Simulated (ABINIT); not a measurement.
# A GW run on BaSnF6 (R-3) in ABINIT, with inputs changed

Aim: change inputs of a GW run on BaSnF6 (R-3) and see what moves.

Calculated with ABINIT 10.8.3; PBEsol and many-body steps on it, plane waves.

### 1. Starting point

Symmetry: R-3, No. 148, trigonal system. Conventional cell: a = 7.403 Å, b = 7.403 Å, c = 7.406 Å, α = 90.00°, β = 90.00°, γ = 120.00°. Nearest to Ba lie 12 F at 2.80 to 2.93 Å. Nearest to Sn lie 6 F at 1.98 Å. Nearest to F lie 1 Sn at 1.98 Å and 2 Ba at 2.80 to 2.93 Å. Farther neighbours and most contacts between anions are not listed.

The cell and positions are those that the Materials Project relaxed with its own functionals (PBE, PBE+U or r2SCAN), kept fixed. Spin-orbit coupling is left out unless a step names it.

### 2. Screening, 2×2×2 mesh, 121 bands, screening to 122.5 eV

This step: ABINIT 10.8.3; RPA screening on PBEsol, plane waves, norm-conserving pseudopotentials.

The RPA dielectric matrix is built and inverted for each q.

Contents of run.abi:

```
acell 3*1.0 Angstrom
rprim 
  3.701286472037 2.136938740979 2.468737320700
  -3.701286472037 2.136938740979 2.468737320700
  0.000000000000 -4.273877481957 2.468737320700
ntypat 3
znucl 56 50 9
natom 8
typat 1 2 3 3 3 3 3 3
xred 
  0.000000000000 0.000000000000 0.000000000000
  0.500000000000 0.500000000000 0.500000000000
  0.270237980000 0.163880790000 0.569378450000
  0.569378450000 0.270237980000 0.163880790000
  0.836119210000 0.430621550000 0.729762020000
  0.430621550000 0.729762020000 0.836119210000
  0.729762020000 0.836119210000 0.430621550000
  0.163880790000 0.569378450000 0.270237980000
pp_dirpath "pseudos"
pseudos "Ba.upf, Sn.upf, F.upf"
ecut 36
ngkpt 2 2 2
nshiftk 1
shiftk 0 0 0
kptopt 1
chksymbreak 0
istwfk *1
occopt 1
irdwfk 1
optdriver 3
nband 121
ecuteps 4.5
inclvkb 2
awtr 1
symchi 1
indata_prefix "in"
outdata_prefix "out"
tmpdata_prefix "tmp"
```

The run is started by

```console
> OMP_NUM_THREADS=1 mpirun -n 4 abinit run.abi > log
```

The program printed:

```text
.Version 10.8.3 of ABINIT. v10.8.2 released Aug 2026.

 Symmetries : space group R-3 (#148); Bravais hR (rhombohedral)
[... echo of the input left out ...]
== DATASET  1 ==================================================================
-   mpi_nproc: 4, omp_nthreads: 1 (-1 if OMP is not activated)

--- !DatasetInfo
iteration_state: {dtset: 1, }
dimensions: {natom: 8, nkpt: 4, mband: 121, nsppol: 1, nspinor: 1, nspden: 1, mpw: 8173, }
cutoff_energies: {ecut:  36.0, pawecutdg:  -1.0, }
electrons: {nelect:   6.60000000E+01, charge:   0.00000000E+00, occopt:   1.00000000E+00, tsmear:   1.00000000E-02, }

 SCREENING: Calculation of the susceptibility and dielectric matrices

 Based on a program developped by R.W. Godby, V. Olevano, G. Onida, and L. Reining.
 Incorporated in ABINIT by V. Olevano, G.-M. Rignanese, and M. Torrent.
.Using double precision arithmetic ; gwpc =  8

[... cell and pseudopotentials left out ...]
--------------------------------------------------------------------------------

 ==== K-mesh for the wavefunctions ====
 Number of points in the irreducible wedge :     4
[... list of points left out ...]
 Together with  6 symmetry operations and time-reversal symmetry
 yields     8 points in the full Brillouin Zone.

 ==== Q-mesh for the screening function ====
 Number of points in the irreducible wedge :     4
[... list of points left out ...]
 Together with  6 symmetry operations and time-reversal symmetry
 yields     8 points in the full Brillouin Zone.

 setmesh: FFT mesh size selected  =    36x   36x   36
          total number of points  =        46656

 vcoul_init : cutoff-mode = AUXILIARY_FUNCTION
 q-points for optical limit:   1
     1)      0.000010    0.000020    0.000030

- screening: taking advantage of time-reversal symmetry
- Maximum band index for partially occupied states nbvw = 33
- Remaining bands to be divided among processors   nbcw = 88
- Number of bands treated by each node ~22

 Number of electrons calculated from density =   66.0000; Expected =   66.0000
 average of density, n =  0.083479
 r_s =    1.4194
 omega_plasma =   27.8704 [eV]

 calculating chi0 at frequencies [eV] :
  1    0.000000E+00    0.000000E+00
  2    0.000000E+00    2.787044E+01

--------------------------------------------------------------------------------
  q-point number  1        q = ( 0.000000, 0.000000, 0.000000) [r.l.u.]
--------------------------------------------------------------------------------
[... chi0 elements left out ...]
 For q-point:  0.000010 0.000020 0.000030
  dielectric constant =   2.4288
  dielectric constant without local fields =   2.6511

  Average fulfillment of the sum rule on Im[epsilon] for q-point    1 :     43.85  [%]
[... wings left out ...]
  q-point number  2        q = ( 0.500000, 0.000000, 0.000000) [r.l.u.]
--------------------------------------------------------------------------------
[... chi0 elements left out ...]
  Average fulfillment of the sum rule on Im[epsilon] for q-point    2 :     51.05  [%]

 [... 2 further q-points ...]
```

Run time: 42 s. Hardware: 4 MPI ranks of Arm Neoverse V1, shared host; peak memory 1.3 GiB; 2.8 min of CPU time.

Numbers from this step:

| Property | Result |
| --- | --- |
| ε∞ with local fields, on this mesh, along the program's q direction | 2.429 |
| the same without local fields | 2.651 |
| plasma frequency | 27.87 eV |
| plane waves in the screening matrix | 359 |

Local fields lower ε∞ by 8 %. On a Γ-centred mesh this coarse the value itself is usually too large, while a short band sum pulls it down.

### 3. Base

The self-energy is evaluated for the states that the input lists, and the levels follow from it, in one-shot runs by the linearised quasiparticle equation.

This step: G0W0 on PBEsol, plane waves, norm-conserving pseudopotentials.

Edit run.abi of step 2 so:

```diff
@@ -29,8 +29,17 @@
 irdwfk 1
-optdriver 3
+optdriver 4
 nband 121
+gwcalctyp 0
+ecutsigx 36
+symsigma 1
+nkptgw 2
+kptgw 
+  0.5000000000 0.0000000000 0.0000000000
+  0.0000000000 0.0000000000 0.0000000000
+bdgw 
+  32 35
+  31 36
 ecuteps 4.5
-inclvkb 2
-awtr 1
-symchi 1
+irdscr 1
+ppmodel 1
 indata_prefix "in"
```

The program printed:

```text
.Version 10.8.3 of ABINIT. v10.8.2 released Aug 2026.

 Symmetries : space group R-3 (#148); Bravais hR (rhombohedral)
[... echo of the input left out ...]
== DATASET  1 ==================================================================
-   mpi_nproc: 4, omp_nthreads: 1 (-1 if OMP is not activated)

--- !DatasetInfo
iteration_state: {dtset: 1, }
dimensions: {natom: 8, nkpt: 4, mband: 121, nsppol: 1, nspinor: 1, nspden: 1, mpw: 8173, }
cutoff_energies: {ecut:  36.0, pawecutdg:  -1.0, }
electrons: {nelect:   6.60000000E+01, charge:   0.00000000E+00, occopt:   1.00000000E+00, tsmear:   1.00000000E-02, }

 SIGMA: Calculation of the GW corrections

 Based on a program developped by R.W. Godby, V. Olevano, G. Onida, and L. Reining.
 Incorporated in ABINIT by V. Olevano, G.-M. Rignanese, and M. Torrent.
.Using double precision arithmetic ; gwpc =  8

[... cell and pseudopotentials left out ...]
--------------------------------------------------------------------------------

 ==== K-mesh for the wavefunctions ====
 Number of points in the irreducible wedge :     4
[... list of points left out ...]
 Together with  6 symmetry operations and time-reversal symmetry
 yields     8 points in the full Brillouin Zone.

 ==== Q-mesh for screening function ====
 Number of points in the irreducible wedge :     4
[... list of points left out ...]
 Together with  6 symmetry operations and time-reversal symmetry
 yields     8 points in the full Brillouin Zone.

 vcoul_init : cutoff-mode = AUXILIARY_FUNCTION
 q-points for optical limit:   1
     1)      0.000010    0.000020    0.000030
 setmesh: FFT mesh size selected  =    50x   50x   50
          total number of points  =       125000

 Number of electrons calculated from density =   66.0000; Expected =   66.0000
 average of density, n =  0.083479
 r_s =    1.4194
 omega_plasma =   27.8704 [eV]

 === KS Band Gaps ===
  >>>> For spin  1
   Minimum direct gap =   5.3077 [eV], located at k-point      :   0.0000  0.0000  0.0000
   Fundamental gap    =   5.2959 [eV], Top of valence bands at :   0.5000  0.0000  0.0000
                                       Bottom of conduction at :   0.0000  0.0000  0.0000
 SIGMA fundamental parameters:
 PLASMON POLE MODEL  1
 number of plane-waves for SigmaX                 8173
 number of plane-waves for SigmaC and W            359
 number of plane-waves for wavefunctions          8173
 number of bands                                   121
 number of independent spin polarizations            1
 number of spinorial components                      1
 number of k-points in IBZ                           4
 number of q-points in IBZ                           4
 number of symmetry operations                       6
 number of k-points in BZ                            8
 number of q-points in BZ                            8
 number of frequencies for dSigma/dE                 9
 frequency step for dSigma/dE [eV]                0.25
 number of omega for Sigma on real axis              0
 max omega for Sigma on real axis  [eV]           0.00
 zcut for avoiding poles [eV]                     0.10

 EPSILON^-1 parameters (SCR file):
 dimension of the eps^-1 matrix on file            359
 dimension of the eps^-1 matrix used               359
 number of plane-waves for wavefunctions          8173
 number of bands                                   121
 number of q-points in IBZ                           4
 number of frequencies                               2
 number of real frequencies                          1
 number of imag frequencies                          1

 matrix elements of self-energy operator (all in [eV])

 Perturbative Calculation

--- !SelfEnergy_ee
iteration_state: {dtset: 1, }
kpoint     : [   0.500,    0.000,    0.000, ]
spin       : 1
KS_gap     :    6.419
QP_gap     :   10.379
Delta_QP_KS:    3.960
data: !SigmaeeData |
     Band     E0 <VxcDFT>   SigX SigC(E0)      Z dSigC/dE  Sig(E)    E-E0       E
       32   0.187 -22.587 -30.231   5.630   0.802  -0.247 -24.202  -1.616  -1.429
       33   0.323 -22.681 -30.379   5.670   0.803  -0.246 -24.308  -1.627  -1.304
       34   6.742 -18.621 -13.830  -2.049   0.851  -0.175 -16.288   2.333   9.075
       35   9.169 -11.620  -6.766  -2.802   0.878  -0.139  -9.818   1.802  10.970

--- !SelfEnergy_ee
iteration_state: {dtset: 1, }
kpoint     : [   0.000,    0.000,    0.000, ]
spin       : 1
KS_gap     :    5.308
QP_gap     :    8.912
Delta_QP_KS:    3.604
data: !SigmaeeData |
     Band     E0 <VxcDFT>   SigX SigC(E0)      Z dSigC/dE  Sig(E)    E-E0       E
       31   0.242 -22.696 -30.261   5.589   0.803  -0.246 -24.282  -1.587  -1.345
       32   0.242 -22.696 -30.261   5.589   0.803  -0.246 -24.282  -1.587  -1.345
       33   0.312 -22.543 -30.322   5.702   0.802  -0.247 -24.209  -1.666  -1.354
       34   5.619 -15.649 -11.132  -2.273   0.864  -0.157 -13.711   1.939   7.558
       35  10.112 -12.037  -6.792  -2.870   0.875  -0.143  -9.960   2.077  12.189
       36  10.112 -12.037  -6.792  -2.870   0.875  -0.143  -9.960   2.077  12.189

== END DATASET(S) ==============================================================
================================================================================

 -outvars: echo values of variables after computation  --------
           etotal      0.0000000000E+00
            nband         121
             nkpt           4
          spgroup         148
 [... the other variables as echoed above ...]

 Calculation completed.
```

The job ended after 16 s (4 MPI ranks; peak memory 0.91 GiB; 63 s of CPU time).

This step gave:

```
G0W0 gap on the points computed              : 8.862 eV
starting gap on the mesh                     : 5.296 eV
k of the valence top                         : 0.5, 0, 0
k of the conduction bottom                   : 0, 0, 0
Z at the valence top                         : 0.803
Z at the conduction bottom                   : 0.864
least direct G0W0 gap on the computed points : 8.903 eV
```

The gap on the mesh goes from 5.30 eV to 8.86 eV, a correction of +3.57 eV.

### 4. Coulomb singularity

Edit run.abi of step 3 so:

```diff
@@ -44,2 +44,3 @@
 ppmodel 1
+gw_icutcoul 0
 indata_prefix "in"
```

The program printed:

```text
.Version 10.8.3 of ABINIT. v10.8.2 released Aug 2026.

 Symmetries : space group R-3 (#148); Bravais hR (rhombohedral)
[... echo of the input left out ...]
== DATASET  1 ==================================================================
-   mpi_nproc: 4, omp_nthreads: 1 (-1 if OMP is not activated)

--- !DatasetInfo
iteration_state: {dtset: 1, }
dimensions: {natom: 8, nkpt: 4, mband: 121, nsppol: 1, nspinor: 1, nspden: 1, mpw: 8173, }
cutoff_energies: {ecut:  36.0, pawecutdg:  -1.0, }
electrons: {nelect:   6.60000000E+01, charge:   0.00000000E+00, occopt:   1.00000000E+00, tsmear:   1.00000000E-02, }

 SIGMA: Calculation of the GW corrections

 Based on a program developped by R.W. Godby, V. Olevano, G. Onida, and L. Reining.
 Incorporated in ABINIT by V. Olevano, G.-M. Rignanese, and M. Torrent.
.Using double precision arithmetic ; gwpc =  8

[... cell and pseudopotentials left out ...]
--------------------------------------------------------------------------------

 ==== K-mesh for the wavefunctions ====
 Number of points in the irreducible wedge :     4
[... list of points left out ...]
 Together with  6 symmetry operations and time-reversal symmetry
 yields     8 points in the full Brillouin Zone.

 ==== Q-mesh for screening function ====
 Number of points in the irreducible wedge :     4
[... list of points left out ...]
 Together with  6 symmetry operations and time-reversal symmetry
 yields     8 points in the full Brillouin Zone.

 === Spherical cutoff ===

  Cutoff radius .........    11.4725 [Bohr]
  Volume of the sphere ..    6324.96 [Bohr^3]
 q-points for optical limit:   1
     1)      0.000010    0.000020    0.000030
 setmesh: FFT mesh size selected  =    50x   50x   50
          total number of points  =       125000

[...]
number of omega for Sigma on real axis              0
 max omega for Sigma on real axis  [eV]           0.00
 zcut for avoiding poles [eV]                     0.10

 EPSILON^-1 parameters (SCR file):
 dimension of the eps^-1 matrix on file            359
 dimension of the eps^-1 matrix used               359
 number of plane-waves for wavefunctions          8173
 number of bands                                   121
 number of q-points in IBZ                           4
 number of frequencies                               2
 number of real frequencies                          1
 number of imag frequencies                          1

 matrix elements of self-energy operator (all in [eV])

 Perturbative Calculation

--- !SelfEnergy_ee
iteration_state: {dtset: 1, }
kpoint     : [   0.500,    0.000,    0.000, ]
spin       : 1
KS_gap     :    6.419
QP_gap     :   10.738
Delta_QP_KS:    4.319
data: !SigmaeeData |
     Band     E0 <VxcDFT>   SigX SigC(E0)      Z dSigC/dE  Sig(E)    E-E0       E
       32   0.187 -22.587 -30.646   5.391   0.809  -0.236 -24.746  -2.159  -1.972
       33   0.323 -22.681 -30.794   5.429   0.810  -0.235 -24.855  -2.174  -1.850
       34   6.742 -18.621 -13.871  -2.237   0.853  -0.172 -16.476   2.145   8.887
[...]
--- !SelfEnergy_ee
iteration_state: {dtset: 1, }
kpoint     : [   0.000,    0.000,    0.000, ]
spin       : 1
KS_gap     :    5.308
QP_gap     :    9.252
Delta_QP_KS:    3.944
data: !SigmaeeData |
     Band     E0 <VxcDFT>   SigX SigC(E0)      Z dSigC/dE  Sig(E)    E-E0       E
[...]
35  10.112 -12.037  -6.833  -3.030   0.873  -0.145 -10.139   1.898  12.010
       36  10.112 -12.037  -6.833  -3.030   0.873  -0.145 -10.139   1.898  12.010

== END DATASET(S) ==============================================================
================================================================================

 -outvars: echo values of variables after computation  --------
           etotal      0.0000000000E+00
            nband         121
             nkpt           4
          spgroup         148
 [... the other variables as echoed above ...]

 Calculation completed.
```

Wall time 16 s (4 MPI ranks); peak memory 0.91 GiB; 63 s of CPU time.

This step gave:

```
G0W0 gap on the points computed              : 9.2 eV
starting gap on the mesh                     : 5.296 eV
k of the valence top                         : 0.5, 0, 0
k of the conduction bottom                   : 0, 0, 0
Z at the valence top                         : 0.81
Z at the conduction bottom                   : 0.865
least direct G0W0 gap on the computed points : 9.237 eV
```

Against G0W0 in ABINIT (2×2×2 mesh, 121 bands, screening to 122.5 eV, Godby-Needs plasmon pole), the gap moves by +0.338 eV.

### 5. The runs together

Times are wall times on 4 MPI ranks of Arm Neoverse V1, shared host, good to a factor of about two. A run's time includes the screening step that it read.

| run | mesh | bands | screening cutoff (eV) | DFT gap (eV) | gap on the mesh (eV) | direct (eV) | ε∞ used | time |
| --- | --- | --- | --- | --- | --- | --- | --- | --- |
| base | 2×2×2 | 121 | 122.5 | 5.296 | 8.862 | 8.903 | 2.43 | 58 s |
| Coulomb singularity | 2×2×2 | 121 | 122.5 | 5.296 | 9.200 | 9.237 | 2.43 | 58 s |

### 6. Results

```json
{
 "base": "8.862 eV",
 "Coulomb singularity": "9.200 eV",
 "known limits": "not at the basis limit; exchange with frozen shells missing; no spin-orbit coupling; coarse k mesh"
}
```

Coulomb singularity: +0.338 eV against base (keys changed: gw_icutcoul). Bands and cutoff are finite, so the gap is not at the basis limit. The miss can reach some tenths of an eV and take either sign; the mesh is an error of its own. In the G0W0 runs levels were corrected at 2 k points alone, so a gap called «on the mesh» is the least over those, and an edge elsewhere would be missed. The 2×2×2 mesh is coarse for this cell, which bears on the long-range parts of exchange and screening. The norm-conserving file of at least one element keeps a d shell over frozen s and p shells of the same row. Exchange with those shells is missing from the self-energy, an error of 0.3 to 0.9 eV in cases checked, whose sign depends on which edge lies on those atoms. The many-body steps are scalar-relativistic: spin-orbit coupling is not in them.

[Paths, hosts, dates, memory and timing lines, banners, echoed tables and standing remarks are left out of the program output.]

[Logs are printed without paths, hosts, clocks, repeated set-up lines and the standing remarks that a program may print on its own settings, such as how far it seeks lower states.]

[Runs of the session that timed out or met a known fault of the program may be left out.]

[Hosts, paths, dates, database ids (printed as entryN), source tags and the programs' standing remarks are cut or masked in the printed files.]

[G0W0 gaps are taken among the corrected bands and points alone; a level outside them can change the order at an edge.]

[Where the unnamed code stands beside ABINIT at settings called matched, ABINIT's density can come from a denser mesh and the files from another edition; pairs whose starting gaps differed by over 0.03 eV were left out, so agreement reads better than it is.]
